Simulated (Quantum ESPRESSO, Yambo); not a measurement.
# A GW chain in Yambo: TlBr (Pm-3m), part 2 of 3

Aim: the G0W0 gap of TlBr (Pm-3m) on PBE, step by step.

Quantum ESPRESSO 7.5 and Yambo 5.3.0; PBE and many-body steps on it, plane waves. Known limits of the many-body steps: not at the basis limit; exchange with frozen shells missing; no spin-orbit coupling; coarse k mesh.

So far. Step 2 (Ground state): The gap is direct, at (0.000, 0.000, -0.500). Step 3 (Bands along the symmetry lines): The gap is 1.863 eV, as in the run before at this level.

## Step 4: Empty states on the mesh, 4×4×4 mesh, 175 bands

Level of this step: DFT, PBE, plane waves, norm-conserving pseudopotentials (Quantum ESPRESSO).

The sums over transitions need many empty states on a uniform mesh; this step solves for them.

Contents of pw.in:

```
&control
  calculation = 'nscf'
  prefix = 'x'
  outdir = 'o'
  pseudo_dir = 'pseudo'
/
&system
  ibrav = 0
  nat = 2
  ntyp = 2
  ecutwfc = 54.0
  nbnd = 175
  force_symmorphic = .true.
/
&electrons
  conv_thr = 1e-9
  electron_maxstep = 80
  diago_full_acc = .true.
  diago_thr_init = 5e-6
/
ATOMIC_SPECIES
  Tl 204.38 Tl.upf
  Br 79.904 Br.upf
CELL_PARAMETERS angstrom
  3.9800000000 0.0000000000 0.0000000000
  0.0000000000 3.9800000000 0.0000000000
  0.0000000000 0.0000000000 3.9800000000
ATOMIC_POSITIONS crystal
  Tl 0.0000000000 0.0000000000 0.0000000000
  Br 0.5000000000 0.5000000000 0.5000000000
K_POINTS automatic
  4 4 4 0 0 0
```

Started as:

```sh
$ OMP_NUM_THREADS=1 mpirun -n 4 pw.x -nk 4 -in pw.in > pw.out
```

Output:

```text
[banner, memory and clock lines left out]
Program PWSCF v.7.5 starts

     Atomic positions and unit cell read from directory:
     o/x.save/

     Message from routine setup:
     using ibrav=0 with symmetry is DISCOURAGED, use correct ibrav instead

     G-vector sticks info

     bravais-lattice index     =            0
     lattice parameter (alat)  =       7.5211  a.u.
     unit-cell volume          =     425.4473 (a.u.)^3
     number of atoms/cell      =            2
     number of atomic types    =            2
     number of electrons       =        20.00
     number of Kohn-Sham states=          175
     kinetic-energy cutoff     =      54.0000  Ry
     charge density cutoff     =     216.0000  Ry
     Exchange-correlation= PBE
                           (   1   4   3   4   0   0   0)

     celldm(1)=   7.521110  celldm(2)=   0.000000  celldm(3)=   0.000000
     celldm(4)=   0.000000  celldm(5)=   0.000000  celldm(6)=   0.000000

     crystal axes: (cart. coord. in units of alat)
               a(1) = (   1.000000   0.000000   0.000000 )
               a(2) = (   0.000000   1.000000   0.000000 )
               a(3) = (   0.000000   0.000000   1.000000 )

     reciprocal axes: (cart. coord. in units 2 pi/alat)
               b(1) = (  1.000000  0.000000  0.000000 )
               b(2) = (  0.000000  1.000000  0.000000 )
               b(3) = (  0.000000  0.000000  1.000000 )
     Pseudo is Norm-conserving + core correction, Zval = 13.0
     Generated using ONCVPSP code by D. R. Hamann
     Using radial grid of 2032 points,  6 beta functions with:
     Pseudo is Norm-conserving + core correction, Zval =  7.0
     Generated using ONCVPSP code by D. R. Hamann
     Using radial grid of 1098 points,  6 beta functions with:
     Tl               13.00   204.38000     Tl( 1.00)
     Br                7.00    79.90400     Br( 1.00)

     48 Sym. Ops., with inversion, found

   Cartesian axes

     site n.     atom                  positions (alat units)
         1        Tl     tau(   1) = (   0.0000000   0.0000000   0.0000000  )
         2        Br     tau(   2) = (   0.5000000   0.5000000   0.5000000  )

     number of k points=    10
                       cart. coord. in units 2pi/alat
        k(    1) = (   0.0000000   0.0000000   0.0000000), wk =   0.0312500
        k(    2) = (   0.0000000   0.0000000   0.2500000), wk =   0.1875000
        k(    3) = (   0.0000000   0.0000000  -0.5000000), wk =   0.0937500
[...]
k(    9) = (   0.2500000  -0.5000000  -0.5000000), wk =   0.1875000
        k(   10) = (  -0.5000000  -0.5000000  -0.5000000), wk =   0.0312500

     Dense  grid:    22887 G-vectors     FFT dimensions: (  36,  36,  36)

     The potential is recalculated from file :
     o/x.save/charge-density

     Starting wfcs are   13 randomized atomic wfcs +  162 random wfcs

     Band Structure Calculation

     End of band structure calculation

          k = 0.0000 0.0000 0.0000 (  2897 PWs)   bands (ev):

    -8.4065  -4.7714  -4.7714  -4.5946  -4.5946  -4.5946   0.6771   4.0290
     4.0290   4.0290  12.3471  12.3471  12.5534  12.5534  12.5534  16.4747
    18.7987  18.7987  18.7987  20.6839  20.6839  20.6839  21.2686  21.2686
[...]
[... 10 further rows ...]
[...]
103.0583 103.3302 103.3302 103.3302 105.6374 105.6375 105.6375

          k = 0.0000 0.0000 0.2500 (  2838 PWs)   bands (ev):

[...]
[... 10 further rows ...]
[...]
106.1728 106.6437 107.0277 108.0301 108.0301 108.1942 108.3916

          k = 0.0000 0.0000-0.5000 (  2874 PWs)   bands (ev):

[...]
57.7697  57.7697  58.2772  59.5565  64.6283  64.8592  65.0582  65.0582
     [... 10 further rows ...]
   103.6840 103.6840 104.0460 104.0980 104.3343 104.6527 104.6527 104.7671
   104.8996 104.9944 104.9944 105.8973 106.0354 106.3026 107.7291

          k = 0.0000 0.2500 0.2500 (  2848 PWs)   bands (ev):

     [... further k-points ...]

     highest occupied, lowest unoccupied level (ev):     5.3267    7.1899

     XML data file, pseudopotentials, collected wavefunctions
```

Wall time 14 s (4 MPI ranks of Arm Neoverse V1, shared host); peak memory 0.36 GiB.

Numbers from this step:

- gap: 1.863 eV
- k of the valence top: 0, 0, -0.5
- k of the conduction bottom: 0, 0, -0.5
- least direct gap: 1.863 eV
- k points computed: 10
- lowest point of the top converged band, above the valence top: 100.3108 eV

On this mesh the gap is 1.863 eV.

## Step 5: Conversion and set-up

This step: Yambo 5.3.0; conversion and set-up on PBE, plane waves, norm-conserving pseudopotentials.

The states are converted to the many-body program's format and the q mesh is built.

Started as:

```sh
$ (cd o/x.save; p2y > p2y.log; mv SAVE ../..); yambo > setup.log
```

Output:

```text
 Yambo, version 5.3.0

 [02] CORE Variables Setup
 =========================

  [02.01] Unit cells
  ==================

  Cell kind             :  CUB
  Atoms in the cell     :  Tl  Br
  number of Tl atoms    :  1
  number of Br atoms    :  1

  List of atomic masses
  Mass of Tl    :  204.3800
  Mass of Br    :  79.90400

  List of atomic coordinates    : [cc]
  Tl1       :  0.000000  0.000000  0.000000  order 1
  Br1       :  3.760555  3.760555  3.760555  order 2

  Alat factors          :  7.521110  7.521110  7.521110 [a.u.]
  Direct lattice volume :  425.4473 [a.u.]
  Direct lattice vectors:  A[ 1 ]  A[ 2 ]  A[ 3 ]
   A[ 1 ]:  1.000000  0.000000  0.000000  [iru]
   7.521110  0.000000  0.000000  [cc]
   A[ 2 ]:  0.000000  1.000000  0.000000  [iru]
   0.000000  7.521110  0.000000  [cc]
   A[ 3 ]:  0.000000  0.000000  1.000000  [iru]
   0.000000  0.000000  7.521110  [cc]

  Recip. lattice volume :  0.583034 [a.u.]
  Recip. lattice vectors:  B[ 1 ]  B[ 2 ]  B[ 3 ]
   B[ 1 ]:  1.000000  0.000000  0.000000  [iku]
   0.835407  0.000000  0.000000  [cc]
   B[ 2 ]:  0.000000  1.000000  0.000000  [iku]
   0.000000  0.835407  0.000000  [cc]
   B[ 3 ]:  0.000000  0.000000  1.000000  [iku]
   0.000000  0.000000  0.835407  [cc]

  [02.02] Symmetries
  ==================

  Inversion symmetry    : yes
  Spatial inversion     : yes
  Inversion index       :  25
  K-space Time-reversal : no
  Magnetic symmetries   : no
  Group table correct   : yes
  Symmetries units      :  [cc]

   [S  1]:  1.000000  0.000000  0.000000  0.000000  1.000000  0.000000  0.000000  0.000000  1.000000
   [S  2]: -1.000000  0.000000  0.000000  0.000000 -1.000000  0.000000  0.000000  0.000000  1.000000
   [S  3]: -1.000000  0.000000  0.000000  0.000000  1.000000  0.000000  0.000000  0.000000 -1.000000
[...]
[... 36 further rows ...]
   [S 47]:  0.000000  1.000000  0.000000  0.000000  0.000000 -1.000000  1.000000  0.000000  0.000000
   [S 48]:  0.000000 -1.000000  0.000000  0.000000  0.000000  1.000000  1.000000  0.000000  0.000000

  [02.03] Reciprocal space
  ========================

  nG shells         :  261
  nG charge         :  22887
  nG WFs            :   3691
  nC WFs            :  2897
  G-vecs. in first 26 shells:  [ Number ]
     1    7   19   27   33   57   81   93  123
    147   171   179   203   251   257   305   341   365
    389   437   461   485   515   587   619   691
  ...
  Shell energy in first 26 shells:  [ mHa ]
    0.00000      348.952      697.904      1046.86      1395.81      1744.76      2093.71      2791.62      3140.57
    3489.52      3838.47      4187.43      4536.38      4885.33      5583.23      5932.19      6281.14      6630.09
    6979.04      7327.99      7676.95      8374.85      8723.80      9072.76      9421.71      10119.6
  ...

  [02.04] K-grid lattice
  ======================

  Compatible Grid is   : 3D
[...]
Grid dimensions      :   4   4   4
  K lattice UC volume  :  0.009110 [a.u.]

  IBZ K-points                                      :  10
  BZ  K-points                                      :   64

  K/Q-points units:
  rlu = crystal or reduced units; cc = cartesian coordinates; iku = interal k-units

  K [ 1]         [rlu]:  0.000000  0.000000  0.000000
         WF components:  2897
  K [ 2]         [rlu]:  0.000000  0.000000  0.250000
         WF components:  2838
  K [ 3]         [rlu]:  0.000000  0.000000 -0.500000
         WF components:  2874
[...]
K [ 8]         [rlu]:  0.250000  0.250000 -0.500000
[...]
K [ 9]         [rlu]:  0.250000 -0.500000 -0.500000
         WF components:  2856
  K [10]         [rlu]: -0.500000 -0.500000 -0.500000
         WF components:  2872

  [02.05] Energies & Occupations
  ==============================

  [X] === General ===
  [X] Electronic Temperature                        :  0.000000  0.000000 [eV K]
  [X] Bosonic    Temperature                        :  0.000000  0.000000 [eV K]
  [X] Finite Temperature mode                       : no
  [X] El. density                                   :  0.31723E+24 [cm-3]
  [X] Fermi Level                                   :  5.326677 [eV]

  [X] === Gaps and Widths ===
  [X] Conduction Band Min                           :  1.863174 [eV]
  [X] Valence Band Max                              :  0.000000 [eV]
  [X] Filled Bands                                  :  10
  [X] Empty Bands                                   :   11  175
  [X] Direct Gap                                    :  1.863174 [eV]
  [X] Direct Gap localized at k                     :  3
  [X] Indirect Gap                                  :  1.863174 [eV]
  [X] Indirect Gap between kpts                     :  3  3
  [X] Last valence band width                       :  1.915183 [eV]
  [X] 1st conduction band width                     :  5.157283 [eV]

  E @ K [ 1]:  [eV]
  -13.73319 -10.09813 -10.09813  -9.92127  -9.92127  -9.92127  -4.64955  -1.29766
[...]
occ @ K [ 1]
[...]
E @ K [ 2]:  [eV]
[...]
occ @ K [ 2]
[...]
E @ K [ 3]:  [eV]
[...]
occ @ K [ 3]
[...]
E @ K [ 8]:  [eV]
[...]
occ @ K [ 8]
[...]
E @ K [ 9]:  [eV]
[...]
occ @ K [ 9]
[...]
E @ K [10]:  [eV]
[...]
occ @ K [10]
[...]
2.000000  2.000000  0.000000  0.000000  0.000000  0.000000  0.000000  0.000000
   0.000000  0.000000  0.000000  0.000000  0.000000  0.000000  0.000000  0.000000

 [03] Transferred momenta grid and indexing
 ==========================================

 IBZ Q-points                                      :  10
 BZ  Q-points                                      :   64

 K/Q-points units:
 rlu = crystal or reduced units; cc = cartesian coordinates; iku = interal k-units

 Q [ 1]         [rlu]:  0.000000  0.000000  0.000000
 Q [ 2]         [rlu]:  0.000000  0.000000  0.250000
 Q [ 3]         [rlu]:  0.000000  0.000000 -0.500000
[...]
Q [ 8]         [rlu]:  0.250000  0.250000 -0.500000
 Q [ 9]         [rlu]:  0.250000 -0.500000 -0.500000
 Q [10]         [rlu]: -0.500000 -0.500000 -0.500000

  [03.01] X indexes
  =================

   [03.01.01] Sigma indexes
   ========================

 [06] Game Over & Game summary
```

(Part 2 of 3 ends here.)

[Paths, hosts, dates, memory and timing lines, banners, echoed tables and standing remarks are left out of the program output.]

[Logs are printed without paths, hosts, clocks, repeated set-up lines and the standing remarks that a program may print on its own settings, such as how far it seeks lower states.]

[Runs of the session that timed out or met a known fault of the program may be left out.]

[Hosts, paths, dates, database ids (printed as entryN), source tags and the programs' standing remarks are cut or masked in the printed files.]
